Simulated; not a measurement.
# Phonons of InTe (Fm-3m) against volume, part 2 of 2

Aim: how the phonons of InTe (Fm-3m) shift with volume, and the thermal expansion that follows.

DFT PBEsol, scalar-relativistic, plane waves, PAW; PAW set soft_1.

So far, highest frequency on the path or at a solved wavevector (cm⁻¹): step 2 (response at finite wavevector) 125; step 4 (phonons at the other volume, volume ratio 0.97) 134.

## (5) Relaxing at another volume, volume ratio 1.03

The volume is scaled by 1.03 and held; symmetry leaves nothing to relax, so this is a single point. The modes can then be followed against volume.

input.yaml

```yaml
crystal:
  lattice:
    - [0.0, 3.1088782209, 3.1088782209]
    - [3.1088782209, 0.0, 3.1088782209]
    - [3.1088782209, 3.1088782209, 0.0]
  atoms:
    - { symbol: In, position: [0.0, 0.0, 0.0] }
    - { symbol: Te, position: [0.5, 0.5, 0.5] }
kpoints:
  mp_grid: { grid: [12, 12, 12] }
hamiltonian:
  xc: pbesol
  pseudopotentials: { kind: paw, paw: { folder: soft_1 }, xc_functional: pbe }
scf:
  occupations: { method: methfessel_paxton, width: 0.2 }
output:
  forces: true
  stress: true
  eigenvalues: true
  write_density: true
  write_potential: true
  elf: true
  volumetric_format: npy
```

The run is started by

```bash
> dft run input.yaml --threads 4 --pin off --max-ram 10240MiB --backend cpu --events-out ev --progress --plain --runs-dir out
```

Numbers of over 12 decimals in the logs are rounded to 6 here.

The program printed:

```text
[...]
Crystal: 2 atoms, lattice volume = 60.095 Å³
Basis set: ecut = 420 eV, 1211 PW (Γ), exchange–correlation on 60×60×60 points (8 copies of the dense FFT grid, shifted against one another)
Bands: 19, of which v1, the nominal top of the filled ones, is band 15 counted from 1 (14 counted from 0)
Symmetry: 48 space group operations
[...]
k-points: 72 of 1728
[...]
--- Band table (eV; the first three rows and the last of 72) ---
  k-point 0: bands = [... 11 lower, 6.9608, 7.7730, 7.7730, 7.7730, 14.5725, 14.5725, 14.5725, 14.9077]
  k-point 1: bands = [... 11 lower, 6.2138, 7.7811, 7.7811, 8.4453, 13.9718, 14.0993, 14.0993, 14.9807]
  k-point 2: bands = [... 11 lower, 5.1733, 7.8077, 7.8077, 9.2477, 13.1557, 13.2905, 13.2905, 14.9886]
  k-point 71: bands = [... 11 lower, 3.9469, 5.0492, 5.0492, 9.6306, 11.8872, 14.6006, 14.6006, 17.3058]
[key lines of the parts left out:]
SCF converged after 8 iterations
Free energy (F): -12427.641741 eV
Fermi energy:    9.283619 eV
P = ⅓ Tr σ = -1.3175 GPa (-13.175 kbar)
```

The job ended after 1.1 s (4 threads of Intel Xeon Platinum 8488C (Sapphire Rapids), shared host; peak memory 0.46 GiB; 3.8 s of CPU time).

This step gave:

```
pressure        : -1.317 GPa
volume per atom : 30.05 Å³
```

The run ends at a pressure of -1.32 GPa.

## (6) Phonons at the other volume, volume ratio 1.03

The phonons are repeated at this volume on the same k and q meshes.

input.yaml, the sections that differ from step 5:

```yaml
output:
  eigenvalues: true
phonons:
  method: dfpt
  qmesh: [4, 4, 4]
  temperatures: { t_max: 1000, t_step: 50 }
  qpath:
    path:
      - [[0.0, 0.0, 0.0], [0.5, 0.0, 0.5], [0.625, 0.25, 0.625]]
      - [[0.375, 0.375, 0.75], [0.0, 0.0, 0.0], [0.5, 0.5, 0.5], [0.5, 0.25, 0.75], [0.5, 0.0, 0.5]]
    npoints: 10
# crystal, kpoints, hamiltonian, scf: as in step 5
```

The program printed:

```text
[...]
Crystal: 2 atoms, lattice volume = 60.095 Å³
Basis set: ecut = 420 eV, 1211 PW (Γ), exchange–correlation on 60×60×60 points (8 copies of the dense FFT grid, shifted against one another)
Bands: 19, of which v1, the nominal top of the filled ones, is band 15 counted from 1 (14 counted from 0)
Symmetry: 48 space group operations
k-points: 72 of 1728
[...]
k-point 71: bands = [... 11 lower, 3.9469, 5.0492, 5.0492, 9.6306, 11.8872, 14.6006, 14.6006, 17.3058]
[...]
ASR residual: 1.152e-4 → 0.000e0 eV/Å²; symmetrization residual: 1.627e-5 eV/Å²
  ASR residual per site (eV/Å²): 6.13e-5 1.15e-4
  Γ frequencies (cm⁻¹): 0.00 0.00 0.00 82.75 82.75 82.75
--- Phonons (arbitrary-q DFPT): 8 irreducible q on the 4×4×4 mesh ---
[...]
interpolated dispersion: 62 rows × 6 modes
[...]
[key lines of the parts left out:]
SCF converged after 10 iterations
Free energy (F): -12427.641741 eV
Fermi energy:    9.283630 eV
```

Run time: 4.6 min. Hardware: 4 threads; peak memory 4.4 GiB; 18 min of CPU time.

This step gave:

| Item | Value |
| --- | --- |
| sum-rule residual before enforcement | 1.15e-4 eV/Å² |
| highest frequency on the path or at a solved wavevector | 116.5 cm⁻¹ |
| mean frequency | 77.2 cm⁻¹ |
| Debye temperature (second moment) | 150 K |
| logarithmic mean frequency | 72.6 cm⁻¹ |
| highest optical mode at the zone centre (no LO-TO term) | 82.75 cm⁻¹ |
| lowest optical zone-centre mode | 82.75 cm⁻¹ |
| lowest mode on the q mesh (acoustic modes at Γ apart) | 30.89 cm⁻¹ |
| zero-point energy per atom | 14.35 meV |
| heat capacity at 300 K | 24.63 J/(mol atoms K) |
| vibrational entropy at 300 K | 51.42 J/(mol atoms K) |

The highest optical mode at the zone centre (no LO-TO term) is 82.8 cm⁻¹, -8.7 cm⁻¹ against the base run.

## (7) Grüneisen parameters

The Grüneisen parameter of a mode is minus the logarithmic change of its frequency with volume, −d ln ω / d ln V; weighted by heat capacity it gives the expansion.

Numbers from this step:

- bulk modulus: 48.6 GPa

The phonon branches at the labelled points (cm⁻¹):

| point | branch 1 | branch 2 | branch 3 | branch 4 | branch 5 | branch 6 |
| --- | --- | --- | --- | --- | --- | --- |
| Γ | 0 | 0 | 0 | 91 | 91 | 91 |
| halfway | 31 | 31 | 93 | 99 | 99 | 102 |
| X | 32 | 32 | 47 | 103 | 103 | 125 |
| halfway | 40 | 44 | 45 | 103 | 104 | 122 |
| U | 40 | 57 | 69 | 105 | 106 | 117 |
| jump to K | 40 | 57 | 69 | 105 | 106 | 117 |
| halfway | 37 | 68 | 74 | 98 | 100 | 104 |
| Γ | 0 | 0 | 0 | 91 | 91 | 91 |
| halfway | 46 | 46 | 56 | 95 | 99 | 99 |
| L | 84 | 84 | 89 | 91 | 91 | 122 |
| halfway | 60 | 65 | 92 | 98 | 108 | 114 |
| W | 43 | 43 | 87 | 94 | 113 | 113 |
| halfway | 40 | 43 | 58 | 102 | 106 | 120 |
| X | 32 | 32 | 47 | 103 | 103 | 125 |

The same for volume x 0.97:

| point | branch 1 | branch 2 | branch 3 | branch 4 | branch 5 | branch 6 |
| --- | --- | --- | --- | --- | --- | --- |
| Γ | 0 | 0 | 0 | 100 | 100 | 100 |
| X | 32 | 32 | 47 | 112 | 112 | 134 |
| U | 39 | 59 | 72 | 114 | 114 | 127 |
| K | 39 | 59 | 72 | 114 | 114 | 127 |
| Γ | 0 | 0 | 0 | 100 | 100 | 100 |
| L | 90 | 90 | 97 | 97 | 98 | 128 |
| W | 43 | 43 | 93 | 99 | 124 | 124 |
| X | 32 | 32 | 47 | 112 | 112 | 134 |

The same for volume x 1.03:

| point | branch 1 | branch 2 | branch 3 | branch 4 | branch 5 | branch 6 |
| --- | --- | --- | --- | --- | --- | --- |
| Γ | 0 | 0 | 0 | 83 | 83 | 83 |
| X | 32 | 32 | 47 | 93 | 93 | 115 |
| U | 40 | 54 | 67 | 96 | 97 | 107 |
| K | 40 | 54 | 67 | 96 | 97 | 107 |
| Γ | 0 | 0 | 0 | 83 | 83 | 83 |
| L | 78 | 78 | 80 | 86 | 86 | 116 |
| W | 43 | 43 | 81 | 88 | 104 | 104 |
| X | 32 | 32 | 47 | 93 | 93 | 115 |

The first set of phonon branches as a text plot (rows in cm⁻¹):

```
    132 |
    126 |           ***                                        **
    120 |         **   ***                      *****        **
    115 |        *        ***                  *     ********
    109 |       *           ****              *       ***   **
    104 |   ****************   ***           *      **       ****
     98 |  *   *            *  ******     ******   ******  **
     92 |********           ***  ********* **   ******** **
     87 |                      *         **     **      ***
     81 |    **  *         * ***               *****       *
     76 |                   *   *             *    **
     70 |                 **    *              *    **      *
     64 |         **     *       *           **      **      *
     59 |   *             *                 *         **
     53 |           *   **       *           *         **
     48 |            ****         **       **           *     ***
     42 |  *           *********  **                     ******
     36 |        *    *         *   *     **                  ***
     31 |      ** ****           *                              *
     25 |    **                     *    **
     20 | * *                     ** *   *
     14 |                            *  *
      8 |  *                        *   *
      3 |**                          ***
         Γ           X  U|K            Γ         L        W     X
```

Mode Grueneisen parameter -dln(w)/dln(V), modes matched by rank; at Γ the acoustic branches take the value of a neighbouring point of the path. The mode Grüneisen parameters at the labelled points ():

| point | branch 1 | branch 2 | branch 3 | branch 4 | branch 5 | branch 6 |
| --- | --- | --- | --- | --- | --- | --- |
| Γ | 0.00 | 0.00 | 2.78 | 3.20 | 3.20 | 3.20 |
| halfway | -0.05 | -0.05 | 2.41 | 2.96 | 3.21 | 1.94 |
| X | -0.05 | -0.05 | 0.11 | 3.15 | 3.15 | 2.60 |
| halfway | 0.70 | 0.04 | 0.67 | 3.13 | 2.98 | 2.70 |
| U | -0.04 | 1.50 | 1.13 | 2.90 | 2.71 | 2.82 |
| jump to K | -0.04 | 1.50 | 1.13 | 2.90 | 2.71 | 2.82 |
| halfway | -0.18 | 2.52 | 2.94 | 3.24 | 2.21 | 2.10 |
| Γ | 3.63 | 3.60 | 2.30 | 3.20 | 3.20 | 3.20 |
| halfway | 2.67 | 2.67 | 4.16 | 2.83 | 2.56 | 2.56 |
| L | 2.44 | 2.44 | 3.12 | 2.10 | 2.30 | 1.50 |
| halfway | 1.58 | 1.48 | 2.33 | 1.91 | 2.83 | 2.39 |
| W | -0.04 | -0.04 | 2.31 | 2.07 | 2.96 | 2.96 |
| halfway | 0.04 | 0.00 | 1.51 | 2.80 | 3.12 | 2.76 |
| X | -0.05 | -0.05 | 0.11 | 3.15 | 3.15 | 2.60 |

The mode Grüneisen parameters as a text plot (rows in , shown from -0.1 to 3.6 only):

```
   3.56 |   *                    ********* *   *
   3.40 |  * **                            *    *
   3.24 |**    *                *   ******
   3.09 | *     *   *****      *  ** *  ***      *          *****
   2.93 |      * ***   ******   ****      **      *    *****  *
   2.78 |***           ****    *  ***     ***       *** *   ***
   2.62 |  **       ***    * **  *  *       *      **  *     * **
   2.47 |    *** ***       * **** **         **  **  **     *
   2.31 |   *   *           ***      *** *   *******  *****
   2.15 |                   *** **              ******     *
   2.00 |    ***            ****        *           **  ***
   1.84 |                  *   *              *     ****    *
   1.69 |                                      *   *         *
   1.53 |       *         *                     ***   *
   1.38 |                * *
   1.22 |        *                                     *      *
   1.07 |               ***                            *
   0.91 |         **    *
   0.75 |              *                                *
   0.60 |              *                                       *
   0.44 |           *
   0.29 |                           **
   0.13 |       **** **                                  *     **
  -0.02 |****  *    ** *********  **                      *******
         Γ           X  U|K            Γ         L        W     X
```

(dS/dlnV)/C_V. Table of thermodynamic Grueneisen parameter by temperature:

| temperature (K) | thermodynamic Grueneisen parameter |
| --- | --- |
| 50 | 1.91 |
| 100 | 2.03 |
| 150 | 2.05 |
| 200 | 2.06 |
| 250 | 2.07 |
| 300 | 2.07 |
| 350 | 2.07 |
| 400 | 2.07 |
| 450 | 2.07 |
| 500 | 2.07 |
| 550 | 2.07 |
| 600 | 2.07 |
| 650 | 2.07 |
| 700 | 2.07 |
| 750 | 2.07 |
| 800 | 2.07 |
| 850 | 2.07 |
| 900 | 2.07 |
| 950 | 2.07 |
| 1000 | 2.07 |

Gamma C_V/(B V) at the static volume. The volume expansion by temperature:

| temperature (K) | volume expansion (1e-6/K) |
| --- | --- |
| 50 | 35.3 |
| 100 | 52.3 |
| 150 | 56.7 |
| 200 | 58.3 |
| 250 | 59.1 |
| 300 | 59.5 |
| 350 | 59.8 |
| 400 | 60.0 |
| 450 | 60.1 |
| 500 | 60.2 |
| 550 | 60.2 |
| 600 | 60.3 |
| 650 | 60.3 |
| 700 | 60.4 |
| 750 | 60.4 |
| 800 | 60.4 |
| 850 | 60.4 |
| 900 | 60.4 |
| 950 | 60.4 |
| 1000 | 60.5 |

## (8) What came out

- bulk modulus: 48.6 GPa
- thermodynamic Grüneisen parameter at 300 K: 2.068
- volume expansion at 300 K, estimated: 59.54 × 10⁻⁶ K⁻¹

What this shows: By this estimate the volume grows by 59.5 × 10⁻⁶ per kelvin at 300 K. The highest optical mode at Γ goes from 100 to 83 cm⁻¹ as the cell grows, a Grüneisen parameter of 3.19. Mode parameters on the path run from -0.18 to 4.2, with a median of 2.4. Branches are matched by rank, so values near crossings are rough. The expansion is the Grüneisen estimate at the static volume, with the static bulk modulus. With no gap, or one that is small against the smearing, the frequencies hang on the k mesh and the smearing, most of all near Kohn anomalies. The phonon runs are without spin polarisation, although the cell has an odd electron count. Spin-orbit coupling is left out, which can matter for the heavy elements here. The PAW files were made for PBE and serve the other functionals too. A phonon run warned that its eigensolver left some bands unconverged in a pass.

[Logs are printed without paths, hosts, clocks, repeated set-up lines and the standing remarks that a program may print on its own settings, such as how far it seeks lower states.]

[Hosts, paths, dates, database ids (printed as entryN), source tags and the programs' standing remarks are cut or masked in the printed files.]
